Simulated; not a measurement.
**WS2 (P6_3/mmc): phonons and vibrational spectra**

Wanted: phonon frequencies of WS2 (P6_3/mmc) and what follows from them.

Main program and level: unnamed code; DFT PBEsol, scalar-relativistic, plane waves, PAW.

This is a report of a sequence of runs, with most program output left out.

The database entry behind the starting cell differs from later determinations by our own check (an axis about 1.4 % long against later determinations), so it need not match the best structure at ambient conditions.

## (1) The starting structure

Symmetry: P6_3/mmc, No. 194, hexagonal system. The conventional cell has a = 3.180 Å, b = 3.180 Å, c = 12.500 Å, α = 90.00°, β = 90.00°, γ = 120.00°. Nearest to W lie 6 S at 2.45 Å. S has 3 W at 2.45 Å nearest. Farther neighbours and most contacts between anions are not listed.

As a file:

```cif
data_structure
_symmetry_space_group_name_H-M 'P6_3/mmc'
_symmetry_Int_Tables_number 194
_cell_length_a 3.1800
_cell_length_b 3.1800
_cell_length_c 12.5000
_cell_angle_alpha 90.000
_cell_angle_beta 90.000
_cell_angle_gamma 120.000
_cell_volume 109.47
loop_
_atom_site_label
_atom_site_type_symbol
_atom_site_symmetry_multiplicity
_atom_site_Wyckoff_symbol
_atom_site_fract_x
_atom_site_fract_y
_atom_site_fract_z
_atom_site_occupancy
W1 W 2 c 0.33333 0.66667 0.25000 1
S1 S 4 f 0.33333 0.66667 0.62000 1
```

## (2) Coarse relaxation

A rough relaxation comes first, because large forces or stress need no tight tolerances yet.

File input.yaml:

```yaml
crystal:
  lattice:
    - [3.18, 0.0, 0.0]
    - [-1.59, 2.753960784, 0.0]
    - [0.0, 0.0, 12.5]
  atoms:
    - { symbol: W, position: [0.3333333333, 0.6666666667, 0.25] }
    - { symbol: W, position: [0.6666666667, 0.3333333333, 0.75] }
    - { symbol: S, position: [0.3333333333, 0.6666666667, 0.62] }
    - { symbol: S, position: [0.6666666667, 0.3333333333, 0.12] }
    - { symbol: S, position: [0.3333333333, 0.6666666667, 0.88] }
    - { symbol: S, position: [0.6666666667, 0.3333333333, 0.38] }
kpoints:
  mp_grid: { grid: [9, 9, 2] }
hamiltonian:
  xc: pbesol
scf:
  occupations: { method: gaussian, width: 0.1 }
output:
  forces: true
  stress: true
  eigenvalues: true
relax:
  adjacent_minimum: "off"
  f_tol: 0.05
  max_steps: 80
  cell: { stress_tol: 0.5 }
```

On the command line:

```sh
$ dft run input.yaml --threads 4 --pin off --max-ram 14336MiB --backend cpu --events-out ev --progress --plain --runs-dir out
```

Elapsed: 4.3 s, on 4 threads of Intel Xeon Platinum 8559C (Emerald Rapids), shared host; peak memory 0.53 GiB; 15 s of CPU time.

The steps of the relaxation:

```csv
step,energy less that of the first step (eV),largest force component (eV/Å),pressure (GPa),volume (Å³)
1,0.0000,1.3017,-8.65,109.47
2,-0.1236,0.9840,4.97,109.24
3,-0.2061,0.1415,0.10,106.71
4,-0.2108,0.0473,0.07,107.72
5*,-0.2106,0.0473,0.07,107.72
```

Relaxation steps marked * repeat the geometry before them on a plane-wave basis chosen anew for their cell, so energy and pressure can jump there.

Forces are held to the 24 operations that the run works with; a distortion that breaks them can't arise in this run.

```
conventional cell, symmetrised  before   after  change
                         a (Å)   3.180   3.142  -1.2 %
                         b (Å)   3.180   3.142  -1.2 %
                         c (Å)  12.500  12.597  +0.8 %
              volume (Å³/atom)   18.24   17.95  -1.6 %
```

The atoms that moved most (Å, as changes of fractional coordinates times the final cell):

```csv
atom,dx,dy,dz,length
S3,0.000,0.000,0.067,0.067
S4,0.000,0.000,0.067,0.067
S6,0.000,0.000,-0.067,0.067
S5,0.000,0.000,-0.067,0.067
```

Final coordinates:

```xyz
6
Lattice="3.1423 0.0000 0.0000 -1.5712 2.7213 0.0000 0.0000 0.0000 12.5967" Properties=species:S:1:pos:R:3 pbc="T T T"
W     0.0000    1.8142    3.1492
W     1.5712    0.9071    9.4475
S     0.0000    1.8142    7.8765
S     1.5712    0.9071    1.5782
S     0.0000    1.8142   11.0185
S     1.5712    0.9071    4.7202
```

Numbers from this step:

```
pressure           : 0.07299 GPa
gap on the k-mesh  : 1.164 eV
volume per atom    : 17.95 Å³
direct gap on mesh : 1.880 eV
```

In this step the volume went from 18.24 to 17.95 Å³/atom.

## (3) Bringing the structure to rest

The cell and atoms are relaxed, since residual forces and stress would shift the frequencies.

File input.yaml:

```yaml
crystal:
  lattice:
    - [3.1423217151, 0.0, 0.0]
    - [-1.5711608576, 2.7213304321, 0.0]
    - [0.0, 0.0, 12.5966791429]
  atoms:
    - { symbol: W, position: [0.3333333333, 0.6666666667, 0.25] }
    - { symbol: W, position: [0.6666666667, 0.3333333333, 0.75] }
    - { symbol: S, position: [0.3333333333, 0.6666666667, 0.6252831241] }
    - { symbol: S, position: [0.6666666667, 0.3333333333, 0.1252831241] }
    - { symbol: S, position: [0.3333333333, 0.6666666667, 0.8747168759] }
    - { symbol: S, position: [0.6666666667, 0.3333333333, 0.3747168759] }
kpoints:
  mp_grid: { grid: [9, 9, 2] }
hamiltonian:
  xc: pbesol
scf:
  occupations: { method: gaussian, width: 0.02 }
output:
  forces: true
  stress: true
  eigenvalues: true
relax:
  adjacent_minimum: "off"
  f_tol: 0.005
  max_steps: 80
  cell: { stress_tol: 0.05 }
```

Wall time 5.8 s (4 threads); peak memory 0.53 GiB; 17 s of CPU time.

The steps of the relaxation:

```csv
step,energy less that of the first step (eV),largest force component (eV/Å),pressure (GPa),volume (Å³)
1,0.0000,0.0473,0.07,107.72
2,0.0015,0.0714,-0.19,109.21
3,-0.0007,0.0002,0.07,108.24
4,-0.0008,0.0006,-0.01,108.65
5,-0.0008,0.0042,0.03,108.83
6*,-0.0010,0.0042,0.03,108.83
```

Relaxation steps marked * repeat the geometry before them on a plane-wave basis chosen anew for their cell, so energy and pressure can jump there. Relaxation step 2 was tried and not accepted.

The run keeps the 24 symmetry operations that it works with, so distortions that break them were not tested.

| conventional cell, symmetrised | before | after | change |
| --- | --- | --- | --- |
| a (Å) | 3.142 | 3.146 | +0.1 % |
| b (Å) | 3.142 | 3.146 | +0.1 % |
| c (Å) | 12.597 | 12.696 | +0.8 % |
| volume (Å³/atom) | 17.95 | 18.14 | +1.0 % |

The atoms that moved most (Å, as changes of fractional coordinates times the final cell):

```
atom     dx     dy      dz  length
  S5  0.000  0.000  -0.016   0.016
  S4  0.000  0.000   0.016   0.016
  S6  0.000  0.000  -0.016   0.016
  S3  0.000  0.000   0.016   0.016
```

The relaxed structure:

```xyz
6
Lattice="3.1461 0.0000 0.0000 -1.5730 2.7246 0.0000 0.0000 0.0000 12.6963" Properties=species:S:1:pos:R:3 pbc="T T T"
W     0.0000    1.8164    3.1741
W     1.5730    0.9082    9.5222
S     0.0000    1.8164    7.9548
S     1.5730    0.9082    1.6067
S     0.0000    1.8164   11.0896
S     1.5730    0.9082    4.7415
```

This step gave:

```yaml
pressure: 0.02627 GPa
gap_on_the_k_mesh: 1.204 eV
volume_per_atom: 18.14 Å³
direct_gap_on_mesh: 1.864 eV
```

In this step the volume went from 17.95 to 18.14 Å³/atom.

## (4) Tight relaxation

Phonons need a cell at rest on their own settings, so the relaxation is repeated with tight tolerances on forces and stress, using the mesh and the filling of the phonon run that follows.

File input.yaml:

```yaml
crystal:
  lattice:
    - [3.1460682173, 0.0, 0.0]
    - [-1.5730341087, 2.7245749982, 0.0]
    - [0.0, 0.0, 12.6962726476]
  atoms:
    - { symbol: W, position: [0.3333333333, 0.6666666667, 0.25] }
    - { symbol: W, position: [0.6666666667, 0.3333333333, 0.75] }
    - { symbol: S, position: [0.3333333333, 0.6666666667, 0.6265456405] }
    - { symbol: S, position: [0.6666666667, 0.3333333333, 0.1265456405] }
    - { symbol: S, position: [0.3333333333, 0.6666666667, 0.8734543595] }
    - { symbol: S, position: [0.6666666667, 0.3333333333, 0.3734543595] }
kpoints:
  mp_grid: { grid: [9, 9, 2] }
hamiltonian:
  xc: pbesol
scf:
  occupations: { method: fixed }
output:
  forces: true
  stress: true
  eigenvalues: true
relax:
  adjacent_minimum: "off"
  f_tol: 0.001
  max_steps: 60
  cell: { stress_tol: 0.01 }
```

Elapsed: 4 s, on 4 threads; peak memory 0.53 GiB.

Little changed from the start: no atom moved by 0.005 Å and no cell edge by 0.1 %.

This step gave:

```
pressure          : -0.002897 GPa
gap on the k-mesh : 1.205 eV
```

The largest force component left is 0.15 meV/Å and the pressure is -0.003 GPa, within the tolerances set. The cell now holds 18.14 Å³/atom.

## (5) Linear response at the zone centre

The zone centre is the only wavevector solved here; it holds the modes that light can see, as far as symmetry allows. The response to a homogeneous field gives the Born charges and the dielectric tensor.

File input.yaml:

```yaml
crystal:
  lattice:
    - [3.1461439664, 0.0, 0.0]
    - [-1.5730719832, 2.7246405989, 0.0]
    - [0.0, 0.0, 12.6983381656]
  atoms:
    - { symbol: W, position: [0.3333333333, 0.6666666667, 0.25] }
    - { symbol: W, position: [0.6666666667, 0.3333333333, 0.75] }
    - { symbol: S, position: [0.3333333333, 0.6666666667, 0.6265506622] }
    - { symbol: S, position: [0.6666666667, 0.3333333333, 0.1265506622] }
    - { symbol: S, position: [0.3333333333, 0.6666666667, 0.8734493378] }
    - { symbol: S, position: [0.6666666667, 0.3333333333, 0.3734493378] }
kpoints:
  mp_grid: { grid: [9, 9, 2] }
hamiltonian:
  xc: pbesol
scf:
  occupations: { method: fixed }
output:
  eigenvalues: true
phonons:
  method: dfpt
  dielectric: true
  rigid_motions: translations
```

It took 40 s on 4 threads; peak memory 1.2 GiB; 2.5 min of CPU time.

Numbers from this step:

- sum-rule residual before enforcement: 5.10e-5 eV/Å²
- miss of the charge sum rule: 0.01286 e
- estimated error of the dielectric tensor: 0.05733
- estimated error of the Born charges: 0.01853 e
- point group: 6/mmm
- highest optical mode at the zone centre (no LO-TO term): 436.4 cm⁻¹
- lowest optical zone-centre mode: 19.5 cm⁻¹
- mean high-frequency dielectric constant: 10.81
- largest Born charge (third of the trace): -0.5820 e
- mean static dielectric constant: 10.86
- top of the zone-centre spectrum with the field: 436.4 cm⁻¹

Without the LO-TO term. Patterns of degenerate modes are one choice out of their space. Modes at Γ, with each element's share of the kinetic energy:

```csv
mode,frequency (cm⁻¹),symmetry,W %,S %
1,0.0,acoustic,74,26
2,0.0,acoustic,74,26
3,0.0,acoustic,74,26
4,19.5,E2g,74,26
5,19.5,E2g,74,26
6,26.2,B1g,74,26
7,294.3,E2u,0,100
8,294.3,E2u,0,100
9,295.4,E1g,0,100
10,295.4,E1g,0,100
11,354.1,E1u,26,74
12,354.1,E1u,26,74
13,354.3,E2g,26,74
14,354.3,E2g,26,74
15,414.9,B2u,0,100
16,415.9,A1g,0,100
17,434.9,A2u,26,74
18,436.4,B1g,26,74
```

Displacements in mode 4 (19.5 cm⁻¹), the largest set to 1:
```
W1   1.00  0.00  0.00
W2  -1.00  0.00  0.00
S3  -1.00  0.00  0.00
S4   1.00  0.00  0.00
S5  -1.00  0.00  0.00
S6   1.00  0.00  0.00
```

Displacements in mode 18 (436.4 cm⁻¹), the largest set to 1:
```
W1   0.00  0.00  0.35
W2   0.00  0.00 -0.35
S3   0.00  0.00  1.00
S4   0.00  0.00 -1.00
S5   0.00  0.00  1.00
S6   0.00  0.00 -1.00
```

Optical modes at the zone centre, without and with the macroscopic field of the longitudinal modes; each column is sorted by frequency, so a row need not hold one and the same mode. Modes with and without the field, by row:

| rank among optical modes | no field (cm⁻¹) | q along (1, 0, 0) (cm⁻¹) | q along (0, 0, 1) (cm⁻¹) |
| --- | --- | --- | --- |
| 1 | 19.5 | 19.5 | 19.5 |
| 2 | 19.5 | 19.5 | 19.5 |
| 3 | 26.2 | 26.2 | 26.2 |
| 4 | 294.3 | 294.3 | 294.3 |
| 5 | 294.3 | 294.3 | 294.3 |
| 6 | 295.4 | 295.4 | 295.4 |
| 7 | 295.4 | 295.4 | 295.4 |
| 8 | 354.1 | 354.1 | 354.1 |
| 9 | 354.1 | 354.3 | 354.1 |
| 10 | 354.3 | 354.3 | 354.3 |
| 11 | 354.3 | 355 | 354.3 |
| 12 | 414.9 | 414.9 | 414.9 |
| 13 | 415.9 | 415.9 | 415.9 |
| 14 | 434.9 | 434.9 | 435.7 |
| 15 | 436.4 | 436.4 | 436.4 |

Born charge (rows field, columns displacement) (e), principal values of the symmetric part by kind of site:

```
atom  atoms with these values      low   middle     high     mean
  W1                        2  -0.6547  -0.6547  -0.4365  -0.5820
  S3                        4   0.2182   0.3274   0.3274   0.2910
```

In full for S3:

```
0.3274 0.0000 0.0000
0.0000 0.3274 0.0000
0.0000 0.0000 0.2182
```

High-frequency dielectric tensor:

```
13.44  0.00  0.00
 0.00 13.44  0.00
 0.00  0.00  5.55
```

Static dielectric tensor (ions relaxed, fixed cell):

```
13.50  0.00  0.00
 0.00 13.50  0.00
 0.00  0.00  5.57
```

Transverse modes. Infrared lines, with heights relative to the strongest:

```
position (cm⁻¹)  lines merged  relative intensity
             20             1                 0.0
             26             1                 0.0
            294             1                 0.0
            295             1                 0.0
            354             2                 100
            415             1                 0.0
            416             1                 0.0
            435             1                  22
            436             1                 0.0
```

Before it was imposed, the acoustic sum rule was missed by 5.1e-5 eV/Å² and the charge sum rule by 0.013 e. Small misses are needed for a sound result but don't prove that mesh and cutoff are converged. The lowest optical mode is real, 19.5 cm⁻¹.

The log warns of the k mesh: “the force constants stand on the 9×9×2 k-mesh, whose period is 12.57 times the interband length at k = (0.3333, 0.3333, 0.0000), direct gap 1.864 eV, under 14: take them and everything formed from them as unconverged”.

## (6) What came out

| Property | Result |
| --- | --- |
| space group after relaxation (within 0.01 Å) | P6_3/mmc |
| volume per atom | 18.1 Å³ |
| gap on the k-mesh | 1.20 eV |
| highest optical mode at the zone centre (no LO-TO term) | 436 cm⁻¹ |
| top of the zone-centre spectrum with the field | 436 cm⁻¹ |
| lowest optical zone-centre mode | 19.5 cm⁻¹ |
| mean high-frequency dielectric constant | 10.8 |
| mean static dielectric constant | 10.9 |
| largest Born charge (third of the trace) | -0.582 e |
| imaginary modes at Γ (the only wavevector solved) | none |

**Reading.** The structure is stable against zone-centre distortions, since no mode there is imaginary; other wavevectors were not solved, so zone-boundary instabilities are untested. Without the field, the optical modes at Γ span 20 to 436 cm⁻¹. No dispersion was computed. The highest mode in this list at Γ, 436.4 cm⁻¹, is mostly motion of S (74 % of the kinetic energy). The macroscopic field leaves the top of the zone-centre spectrum where it is. Lattice motion adds next to nothing to the dielectric constant. The strongest infrared line is at 354 cm⁻¹. With the field response the log warns that the k mesh is coarse for the force constants too, so the frequencies may not be converged. Spin-orbit coupling is left out, which can matter for the heavy elements here. These are harmonic frequencies at zero temperature: anharmonic shifts, linewidths and thermal expansion are left out.

[Logs are printed without paths, hosts, clocks, repeated set-up lines and the standing remarks that a program may print on its own settings, such as how far it seeks lower states.]

[Hosts, paths, dates, database ids (printed as entryN), source tags and the programs' standing remarks are cut or masked in the printed files.]
